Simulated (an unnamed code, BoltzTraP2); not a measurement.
# Strain and the band edges of TlCl

Wanted: volume and shear deformation potentials of TlCl, with elastic constants from the same runs. The cell was relaxed beforehand at this level; its volume lies 12.0 % under that of the starting entry.

Main program and level: unnamed code; DFT LDA, scalar-relativistic, plane waves, PAW.

### 1. The structure

Symmetry: Cmcm, No. 63, orthorhombic system. Conventional cell: a = 4.104 Å, b = 11.592 Å, c = 4.557 Å, α = 90.00°, β = 90.00°, γ = 90.00°. Nearest to Tl lie 5 Cl at 2.90 to 3.09 Å. Cl has 5 Tl at 2.90 to 3.09 Å nearest. Farther neighbours and most contacts between anions are not listed.

### 2. Tighter thresholds

The runs that follow take small differences, which need a base closer to rest than an ordinary relaxation gives.

input.yaml

```yaml
crystal:
  lattice:
    - [2.0520065927, -5.7960698111, 0.0]
    - [2.0520065927, 5.7960698111, 0.0]
    - [0.0, 0.0, 4.5570318623]
  atoms:
    - { symbol: Tl, position: [0.391191436, 0.608808564, 0.75] }
    - { symbol: Tl, position: [0.608808564, 0.391191436, 0.25] }
    - { symbol: Cl, position: [0.8586751374, 0.1413248626, 0.25] }
    - { symbol: Cl, position: [0.1413248626, 0.8586751374, 0.75] }
kpoints:
  mp_grid: { grid: [8, 8, 6] }
hamiltonian:
  xc: lda
scf:
  occupations: { method: fixed }
output:
  forces: true
  stress: true
  eigenvalues: true
relax:
  adjacent_minimum: "off"
  f_tol: 0.001
  max_steps: 60
  cell: { stress_tol: 0.01 }
```

Command:

```console
$ dft run input.yaml --threads 2 --pin off --max-ram 5120MiB --backend cpu --events-out ev --progress --plain --runs-dir out
```

Numbers of over 12 decimals in the logs are rounded to 6 here.

The program printed:

```text
Engine: dft, x86_64-unknown-linux-gnu
Pseudopotentials: kind: paw
Pseudopotential: Tl, paw, valence charge 13, recommended cutoff 420 eV (normal), Tl.paw
Pseudopotential: Cl, paw, valence charge 7, recommended cutoff 420 eV (normal), Cl.paw
Functional definition: SPW92
  exchange = slater_x
  correlation = pw_c
Crystal: 4 atoms, lattice volume = 108.399 Å³
Basis set: ecut = 420 eV, 2107 PW (Γ)
[...]
cell:  # Å, volume = 108.3657 Å³
    - [2.047189, -5.793206, 0.0]
    - [2.047189, 5.793206, 0.0]
    - [0.0, 0.0, 4.568621]
  atoms:
    - { symbol: Tl, position: [0.391223, 0.608777, 0.750000] }
    - { symbol: Tl, position: [0.608777, 0.391223, 0.25] }
    - { symbol: Cl, position: [0.858845, 0.141155, 0.25] }
    - { symbol: Cl, position: [0.141155, 0.858845, 0.750000] }
[key lines of the parts left out:]
SCF converged after 5 iterations
Free energy (F): -24384.898266 eV
Fermi energy:    5.538396 eV
P = ⅓ Tr σ = 0.0002 GPa (0.002 kbar)
```

Elapsed: 15 s, on 2 threads of Intel Xeon Platinum 8559C (Emerald Rapids), shared host; peak memory 0.53 GiB; 30 s of CPU time.

The steps of the relaxation:

```csv
step,energy less that of the first step (eV),largest force component (eV/Å),pressure (GPa),volume (Å³)
1,0.0000,0.0005,0.00,108.40
2,0.0000,0.0006,0.00,108.40
3,0.0000,0.0009,0.00,108.38
4,0.0000,0.0037,0.01,108.34
5,0.0000,0.0003,0.00,108.37
6*,0.0000,0.0003,0.00,108.37
```

Relaxation steps marked * repeat the geometry before them on a plane-wave basis chosen anew for their cell, so energy and pressure can jump there. Relaxation step 4 was tried and not accepted.

The run keeps the 8 symmetry operations that it works with, so distortions that break them were not tested.

```csv
"conventional cell, symmetrised",before,after,change
a (Å),4.104,4.094,-0.2 %
b (Å),11.592,11.586,-0.0 %
c (Å),4.557,4.569,+0.3 %
volume (Å³/atom),27.10,27.09,-0.0 %
```

The relaxed structure:

```xyz
4
Lattice="2.0472 -5.7932 0.0000 2.0472 5.7932 0.0000 0.0000 0.0000 4.5686" Properties=species:S:1:pos:R:3 pbc="T T T"
Tl    2.0472    1.2603    3.4265
Tl    2.0472   -1.2603    1.1422
Cl    2.0472   -4.1577    1.1422
Cl    2.0472    4.1577    3.4265
```

This step gave:

| Property | Result |
| --- | --- |
| free energy | -24384.8983 eV |
| pressure | 2.05e-4 GPa |
| energy per atom | -6096.2246 eV |
| volume per atom | 27.09 Å³ |
| VBM k | -0.5, -0.5, 0.3333 |
| CBM k | -0.5, -0.5, 0.3333 |
| gap on the ground-state mesh | 2.074 eV |
| direct gap on the ground-state mesh | 2.074 eV |

The cell shrank by 0.0 % in volume.

### 3. Effective masses

Central differences along 13 directions give the curvature at each extremum. Two step lengths are used, which the caption names.

input.yaml

```yaml
crystal:
  lattice:
    - [2.0471888316, -5.7932057041, 0.0]
    - [2.0471888316, 5.7932057041, 0.0]
    - [0.0, 0.0, 4.5686213873]
  atoms:
    - { symbol: Tl, position: [0.3912231973, 0.6087768027, 0.75] }
    - { symbol: Tl, position: [0.6087768027, 0.3912231973, 0.25] }
    - { symbol: Cl, position: [0.8588454495, 0.1411545505, 0.25] }
    - { symbol: Cl, position: [0.1411545505, 0.8588454495, 0.75] }
kpoints:
  mp_grid: { grid: [8, 8, 6] }
hamiltonian:
  xc: lda
scf:
  occupations: { method: gaussian, width: 0.01 }
  n_extra_bands: 10
output:
  eigenvalues: true
  eigenstates:
    kpoints:
      - [0.216043459, 0.216043459, 0.0]
      - [0.218650021, 0.218650021, 0.0]
      - [0.208667321, 0.223419598, 0.0]
      - [0.216043459, 0.216043459, 0.005816949]
      - [0.212670859, 0.223102294, 0.0]
      - [0.223102294, 0.212670859, 0.0]
      - [0.217886577, 0.217886577, 0.004113204]
      - [0.217886577, 0.217886577, -0.004113204]
      [... 204 more points cut here ...]
checkpoint:
  read: start.run
  write: ck
  compress: false
  write_wavefunctions: false
  write_every: 100000
```

The program printed:

```text
[...]
Crystal: 4 atoms, lattice volume = 108.366 Å³
Basis set: ecut = 420 eV, 2091 PW (Γ)
Bands: 30, of which v1, the nominal top of the filled ones, is band 20 counted from 1 (19 counted from 0)
Symmetry: 8 space group operations
[...]
k-points: 84 of 384
[...]
--- Band table (eV; the first three rows and the last of 84) ---
  k-point 0: bands = [... 16 lower, 3.3233, 3.4129, 3.4801, 4.2207, 10.3097, 11.0749, 11.6109, 11.8359, ... 6 higher]
  k-point 1: bands = [... 16 lower, 3.4201, 3.5677, 3.8454, 4.3869, 9.9714, 10.4447, 11.2882, 11.8869, ... 6 higher]
  k-point 2: bands = [... 16 lower, 3.6383, 3.7396, 4.6362, 5.0330, 8.9252, 10.0907, 10.7866, 10.9051, ... 6 higher]
  k-point 83: bands = [... 16 lower, 3.8291, 3.8291, 5.3150, 5.3150, 7.9406, 7.9406, 11.2153, 11.2153, ... 6 higher]
[key lines of the parts left out:]
SCF converged after 3 iterations
Free energy (F): -24384.898266 eV
Fermi energy:    6.575337 eV
```

The job ended after 8.3 s (2 threads; peak memory 0.61 GiB).

Numbers from this step:

```yaml
gap: 1.922 eV
least_direct_gap_at_the_extrema: 1.922 eV
```

Principal masses from central differences at 0.008 and 0.03 1/Å; none where several bands meet, where no mass tensor could be fitted or where the gap at the point is too small for a parabola. Band extrema:

```csv
band,point,k1,k2,k3,valleys in the zone,degeneracy,E - E_VBM (eV),direct gap there (eV),m1 (m_e),m2 (m_e),m3 (m_e),DOS mass of one valley (m_e),conductivity mass (m_e),non-parabolicity (1/eV)
conduction,Γ-SIGMA_0 0.77,0.216,0.216,0,2,1,1.936,2.372,0.267,0.309,0.321,0.298,0.297,-
conduction,"(-0.5,0.5,0.38)",-0.5,-0.5,0.3795,2,1,1.922,1.922,0.186,0.308,0.312,0.261,0.253,-
valence,"(-0.5,0.5,0.38)",-0.5,-0.5,0.3814,2,1,0,1.922,0.24,0.55,0.649,0.441,0.398,-
valence,Γ-SIGMA_0 0.98,0.2763,0.2763,0,2,1,-0.186,2.553,0.201,0.485,0.857,0.437,0.366,-
```

The refined gap is 1.922 eV, 152 meV under the value on the ground-state mesh, which misses an extremum. Spin–orbit coupling is left out, and with these heavy atoms it can move the edges and change the masses.

### 4. Strained cell: uniform, +0.5 %

Uniform scaling of the cell gives the volume potentials and the stiffness against it.

The cell differs from the one that the last finished run ended in (a 6.144 → 6.175 Å, b 6.144 → 6.175 Å, c 4.569 → 4.591 Å).

input.yaml

```yaml
crystal:
  lattice:
    - [2.0574247758, -5.8221717326, 0.0]
    - [2.0574247758, 5.8221717326, 0.0]
    - [0.0, 0.0, 4.5914644942]
  atoms:
    - { symbol: Tl, position: [0.3912231973, 0.6087768027, 0.75] }
    - { symbol: Tl, position: [0.6087768027, 0.3912231973, 0.25] }
    - { symbol: Cl, position: [0.8588454495, 0.1411545505, 0.25] }
    - { symbol: Cl, position: [0.1411545505, 0.8588454495, 0.75] }
kpoints:
  mp_grid: { grid: [6, 6, 6] }
hamiltonian:
  xc: lda
scf:
  occupations: { method: gaussian, width: 0.01 }
  n_extra_bands: 7
output:
  forces: true
  stress: true
  eigenvalues: true
  eigenstates:
    kpoints:
      - [-0.216043459, -0.216043459, 0.0]
      - [0.5, 0.5, -0.379521666]
      - [0.5, 0.5, -0.38137157]
  write_potential: true
  volumetric_format: npy
relax:
  adjacent_minimum: "off"
  f_tol: 0.002
  max_steps: 30
```

The program printed:

```text
[...]
--- Relaxed structure (3 steps of the walk, 3 accepted, 0 SCFs on fresh bases) ---
  F+E_penalty+E_count = -24384.89603778 eV   max|allowed force component| = 8.351e-4 eV/Å
  atoms:
    - { symbol: Tl, position: [0.390375, 0.609625, 0.75] }
    - { symbol: Tl, position: [0.609625, 0.390375, 0.25] }
    - { symbol: Cl, position: [0.859082, 0.140918, 0.25] }
    - { symbol: Cl, position: [0.140918, 0.859082, 0.75] }
[key lines of the parts left out:]
SCF converged after 5 iterations
Free energy (F): -24384.896038 eV
Fermi energy:    6.383767 eV
P = ⅓ Tr σ = -0.4323 GPa (-4.323 kbar)
```

It took 6.6 s on 2 threads; peak memory 0.49 GiB.

Step by step:

```csv
step,energy less that of the first step (eV),largest force component (eV/Å)
1,0.0000,0.0298
2,-0.0003,0.0046
3,-0.0003,0.0008
```

Forces are held to the 8 operations that the run works with; a distortion that breaks them can't arise in this run.

The relaxed structure:

```cif
data_structure
_symmetry_space_group_name_H-M 'P 1'
_symmetry_Int_Tables_number 1
_cell_length_a 6.1750
_cell_length_b 6.1750
_cell_length_c 4.5915
_cell_angle_alpha 90.000
_cell_angle_beta 90.000
_cell_angle_gamma 141.075
_cell_volume 110.00
loop_
_atom_site_label
_atom_site_type_symbol
_atom_site_fract_x
_atom_site_fract_y
_atom_site_fract_z
_atom_site_occupancy
Tl1 Tl 0.39038 0.60962 0.75000 1
Tl2 Tl 0.60962 0.39038 0.25000 1
Cl3 Cl 0.85908 0.14092 0.25000 1
Cl4 Cl 0.14092 0.85908 0.75000 1
```

From the run's Fermi level; bands 1 to 20 are filled. Levels at the listed points:

```csv
k1,k2,k3,band 18 (eV),band 19 (eV),band 20 (eV),band 21 (eV),band 22 (eV),band 23 (eV)
-0.216,-0.216,0,-2.758,-1.602,-1.428,0.9861,2.149,2.585
0.5,0.5,-0.3795,-2.72,-1.626,-0.9871,0.9698,1.946,4.738
0.5,0.5,-0.3814,-2.721,-1.621,-0.9865,0.9694,1.938,4.738
```

The pressure is -0.43 GPa.

### 5. Strained cell: uniform, -0.5 %

The opposite sign, so that central differences cancel the even orders.

The cell differs from the one that the last finished run ended in (a 6.175 → 6.114 Å, b 6.175 → 6.114 Å, c 4.591 → 4.546 Å).

input.yaml: that of step 4 with these lines changed.

```diff
@@ -2,5 +2,5 @@
   lattice:
-    - [2.0574247758, -5.8221717326, 0.0]
-    - [2.0574247758, 5.8221717326, 0.0]
-    - [0.0, 0.0, 4.5914644942]
+    - [2.0369528875, -5.7642396755, 0.0]
+    - [2.0369528875, 5.7642396755, 0.0]
+    - [0.0, 0.0, 4.5457782803]
   atoms:
```

The program printed:

```text
[...]
Crystal: 4 atoms, lattice volume = 106.748 Å³
Basis set: ecut = 420 eV, 2083 PW (Γ)
Bands: 27, of which v1, the nominal top of the filled ones, is band 20 counted from 1 (19 counted from 0)
Symmetry: 8 space group operations
[...]
k-points: 52 of 216
[...]
--- Relaxed structure (3 steps of the walk, 3 accepted, 0 SCFs on fresh bases) ---
  F+E_penalty+E_count = -24384.89593298 eV   max|allowed force component| = 7.058e-4 eV/Å
  atoms:
    - { symbol: Tl, position: [0.392033, 0.607967, 0.75] }
    - { symbol: Tl, position: [0.607967, 0.392033, 0.25] }
    - { symbol: Cl, position: [0.858600, 0.141400, 0.25] }
    - { symbol: Cl, position: [0.141400, 0.858600, 0.75] }
[key lines of the parts left out:]
SCF converged after 4 iterations
Free energy (F): -24384.895933 eV
Fermi energy:    6.772218 eV
P = ⅓ Tr σ = 0.4744 GPa (4.744 kbar)
```

It took 6 s on 2 threads; peak memory 0.49 GiB.

Relaxation path:

```csv
step,energy less that of the first step (eV),largest force component (eV/Å)
1,0.0000,0.0315
2,-0.0003,0.0024
3,-0.0003,0.0007
```

Forces are held to the 8 operations that the run works with; a distortion that breaks them can't arise in this run.

Final coordinates:

```xyz
4
Lattice="2.0370 -5.7642 0.0000 2.0370 5.7642 0.0000 0.0000 0.0000 4.5458" Properties=species:S:1:pos:R:3 pbc="T T T"
Tl    2.0370    1.2447    3.4093
Tl    2.0370   -1.2447    1.1364
Cl    2.0370   -4.1341    1.1364
Cl    2.0370    4.1341    3.4093
```

From the run's Fermi level; bands 1 to 20 are filled. Levels at the listed points:

```csv
k1,k2,k3,band 18 (eV),band 19 (eV),band 20 (eV),band 21 (eV),band 22 (eV),band 23 (eV)
-0.216,-0.216,0,-2.828,-1.626,-1.38,0.9488,2.138,2.536
0.5,0.5,-0.3795,-2.789,-1.651,-0.9508,0.9391,2.002,4.779
0.5,0.5,-0.3814,-2.788,-1.647,-0.9511,0.9398,1.994,4.779
```

The pressure is 0.47 GPa.

### 6. Strained cell: along x, +0.5 %

A stretch along x gives the potentials and stresses for that axis.

The cell differs from the one that the last finished run ended in (a 6.114 → 6.148 Å, b 6.114 → 6.148 Å, c 4.546 → 4.569 Å).

input.yaml: that of step 5 with these lines changed.

```diff
@@ -2,5 +2,5 @@
   lattice:
-    - [2.0369528875, -5.7642396755, 0.0]
-    - [2.0369528875, 5.7642396755, 0.0]
-    - [0.0, 0.0, 4.5457782803]
+    - [2.0574247758, -5.7932057041, 0.0]
+    - [2.0574247758, 5.7932057041, 0.0]
+    - [0.0, 0.0, 4.5686213873]
   atoms:
```

The program printed:

```text
[...]
Crystal: 4 atoms, lattice volume = 108.908 Å³
Basis set: ecut = 420 eV, 2115 PW (Γ)
Bands: 27, of which v1, the nominal top of the filled ones, is band 20 counted from 1 (19 counted from 0)
Symmetry: 8 space group operations
[...]
k-points: 52 of 216
[...]
--- Relaxed structure (2 steps of the walk, 2 accepted, 0 SCFs on fresh bases) ---
  F+E_penalty+E_count = -24384.89797755 eV   max|allowed force component| = 1.039e-3 eV/Å
  atoms:
    - { symbol: Tl, position: [0.390914, 0.609086, 0.75] }
    - { symbol: Tl, position: [0.609086, 0.390914, 0.25] }
    - { symbol: Cl, position: [0.859131, 0.140869, 0.25] }
    - { symbol: Cl, position: [0.140869, 0.859131, 0.75] }
[key lines of the parts left out:]
SCF converged after 6 iterations
Free energy (F): -24384.897978 eV
Fermi energy:    6.508544 eV
P = ⅓ Tr σ = -0.1425 GPa (-1.425 kbar)
```

Run time: 4.5 s. Hardware: 2 threads; peak memory 0.49 GiB; 8.6 s of CPU time.

Hardly anything moved in the relaxation; the energy changed by under 0.2 meV an atom.

From the run's Fermi level; bands 1 to 20 are filled. Levels at the listed points:

```csv
k1,k2,k3,band 18 (eV),band 19 (eV),band 20 (eV),band 21 (eV),band 22 (eV),band 23 (eV)
-0.216,-0.216,0,-2.775,-1.604,-1.402,0.9863,2.167,2.574
0.5,0.5,-0.3795,-2.739,-1.64,-0.9732,0.9541,1.965,4.745
0.5,0.5,-0.3814,-2.737,-1.636,-0.9731,0.9541,1.958,4.741
```

### 7. Strained cell: along x, -0.5 %

The opposite sign, so that central differences cancel the even orders.

The cell differs from the one that the last finished run ended in (γ 140.9 → 141.3°; other edges change by under 0.2 %).

input.yaml: that of step 6 with these lines changed.

```diff
@@ -2,4 +2,4 @@
   lattice:
-    - [2.0574247758, -5.7932057041, 0.0]
-    - [2.0574247758, 5.7932057041, 0.0]
+    - [2.0369528875, -5.7932057041, 0.0]
+    - [2.0369528875, 5.7932057041, 0.0]
     - [0.0, 0.0, 4.5686213873]
```

The program printed:

```text
[...]
Crystal: 4 atoms, lattice volume = 107.824 Å³
Basis set: ecut = 420 eV, 2091 PW (Γ)
Bands: 27, of which v1, the nominal top of the filled ones, is band 20 counted from 1 (19 counted from 0)
Symmetry: 8 space group operations
[...]
k-points: 52 of 216
[...]
--- Relaxed structure (2 steps of the walk, 2 accepted, 0 SCFs on fresh bases) ---
  F+E_penalty+E_count = -24384.89795034 eV   max|allowed force component| = 1.049e-3 eV/Å
  atoms:
    - { symbol: Tl, position: [0.391549, 0.608451, 0.75] }
    - { symbol: Tl, position: [0.608451, 0.391549, 0.25] }
    - { symbol: Cl, position: [0.858555, 0.141445, 0.25] }
    - { symbol: Cl, position: [0.141445, 0.858555, 0.75] }
[key lines of the parts left out:]
SCF converged after 5 iterations
Free energy (F): -24384.897950 eV
Fermi energy:    6.642390 eV
P = ⅓ Tr σ = 0.1454 GPa (1.454 kbar)
```

The job ended after 4.3 s (2 threads; peak memory 0.49 GiB; 8.3 s of CPU time).

Hardly anything moved in the relaxation; the energy changed by under 0.2 meV an atom.

From the run's Fermi level; bands 1 to 20 are filled. Levels at the listed points:

```csv
k1,k2,k3,band 18 (eV),band 19 (eV),band 20 (eV),band 21 (eV),band 22 (eV),band 23 (eV)
-0.216,-0.216,0,-2.809,-1.622,-1.406,0.9494,2.122,2.548
0.5,0.5,-0.3795,-2.759,-1.636,-0.9636,0.954,1.982,4.76
0.5,0.5,-0.3814,-2.759,-1.631,-0.9635,0.9543,1.975,4.76
```

### 8. Strained cell: along y, +0.5 %

A stretch along y gives the potentials and stresses for that axis.

The cell differs from the one that the last finished run ended in (a 6.141 → 6.172 Å, b 6.141 → 6.172 Å).

input.yaml: that of step 7 with these lines changed.

```diff
@@ -2,4 +2,4 @@
   lattice:
-    - [2.0369528875, -5.7932057041, 0.0]
-    - [2.0369528875, 5.7932057041, 0.0]
+    - [2.0471888316, -5.8221717326, 0.0]
+    - [2.0471888316, 5.8221717326, 0.0]
     - [0.0, 0.0, 4.5686213873]
```

The program printed:

```text
[...]
Crystal: 4 atoms, lattice volume = 108.908 Å³
Basis set: ecut = 420 eV, 2119 PW (Γ)
Bands: 27, of which v1, the nominal top of the filled ones, is band 20 counted from 1 (19 counted from 0)
Symmetry: 8 space group operations
[...]
k-points: 52 of 216
[...]
--- Relaxed structure (3 steps of the walk, 3 accepted, 0 SCFs on fresh bases) ---
  F+E_penalty+E_count = -24384.89790536 eV   max|allowed force component| = 2.860e-4 eV/Å
  atoms:
    - { symbol: Tl, position: [0.390966, 0.609034, 0.75] }
    - { symbol: Tl, position: [0.609034, 0.390966, 0.25] }
    - { symbol: Cl, position: [0.858246, 0.141754, 0.25] }
    - { symbol: Cl, position: [0.141754, 0.858246, 0.75] }
[key lines of the parts left out:]
SCF converged after 5 iterations
Free energy (F): -24384.897905 eV
Fermi energy:    6.511429 eV
P = ⅓ Tr σ = -0.1367 GPa (-1.367 kbar)
```

It took 5.9 s on 2 threads; peak memory 0.49 GiB; 11 s of CPU time.

From the run's Fermi level; bands 1 to 20 are filled. Levels at the listed points:

```csv
k1,k2,k3,band 18 (eV),band 19 (eV),band 20 (eV),band 21 (eV),band 22 (eV),band 23 (eV)
-0.216,-0.216,0,-2.784,-1.616,-1.393,0.9729,2.149,2.593
0.5,0.5,-0.3795,-2.739,-1.635,-0.9781,0.9663,1.973,4.728
0.5,0.5,-0.3814,-2.74,-1.631,-0.9778,0.9663,1.966,4.728
```

### 9. Strained cell: along y, -0.5 %

The same strain reversed: the difference of the two runs gives the linear term.

The cell differs from the one that the last finished run ended in (a 6.172 → 6.117 Å, b 6.172 → 6.117 Å, γ 141.3 → 140.9°).

input.yaml: that of step 8 with these lines changed.

```diff
@@ -2,4 +2,4 @@
   lattice:
-    - [2.0471888316, -5.8221717326, 0.0]
-    - [2.0471888316, 5.8221717326, 0.0]
+    - [2.0471888316, -5.7642396755, 0.0]
+    - [2.0471888316, 5.7642396755, 0.0]
     - [0.0, 0.0, 4.5686213873]
```

The program printed:

```text
[...]
Crystal: 4 atoms, lattice volume = 107.824 Å³
Basis set: ecut = 420 eV, 2091 PW (Γ)
Bands: 27, of which v1, the nominal top of the filled ones, is band 20 counted from 1 (19 counted from 0)
Symmetry: 8 space group operations
[...]
k-points: 52 of 216
[...]
--- Relaxed structure (3 steps of the walk, 3 accepted, 0 SCFs on fresh bases) ---
  F+E_penalty+E_count = -24384.89792236 eV   max|allowed force component| = 1.459e-4 eV/Å
  atoms:
    - { symbol: Tl, position: [0.391466, 0.608534, 0.750000] }
    - { symbol: Tl, position: [0.608534, 0.391466, 0.25] }
    - { symbol: Cl, position: [0.859461, 0.140539, 0.25] }
    - { symbol: Cl, position: [0.140539, 0.859461, 0.750000] }
[key lines of the parts left out:]
SCF converged after 5 iterations
Free energy (F): -24384.897922 eV
Fermi energy:    6.640363 eV
P = ⅓ Tr σ = 0.1448 GPa (1.448 kbar)
```

Wall time 5.9 s (2 threads); peak memory 0.49 GiB.

From the run's Fermi level; bands 1 to 20 are filled. Levels at the listed points:

```csv
k1,k2,k3,band 18 (eV),band 19 (eV),band 20 (eV),band 21 (eV),band 22 (eV),band 23 (eV)
-0.216,-0.216,0,-2.8,-1.61,-1.416,0.9625,2.139,2.529
0.5,0.5,-0.3795,-2.757,-1.641,-0.9585,0.9413,1.973,4.777
0.5,0.5,-0.3814,-2.756,-1.637,-0.9586,0.9415,1.966,4.773
```

[end of part 1 of 2]

[Launcher and loader lines and one remark on files are left out of these logs.]

[Logs are printed without paths, hosts, clocks, repeated set-up lines and the standing remarks that a program may print on its own settings, such as how far it seeks lower states.]

[Hosts, paths, dates, database ids (printed as entryN), source tags and the programs' standing remarks are cut or masked in the printed files.]
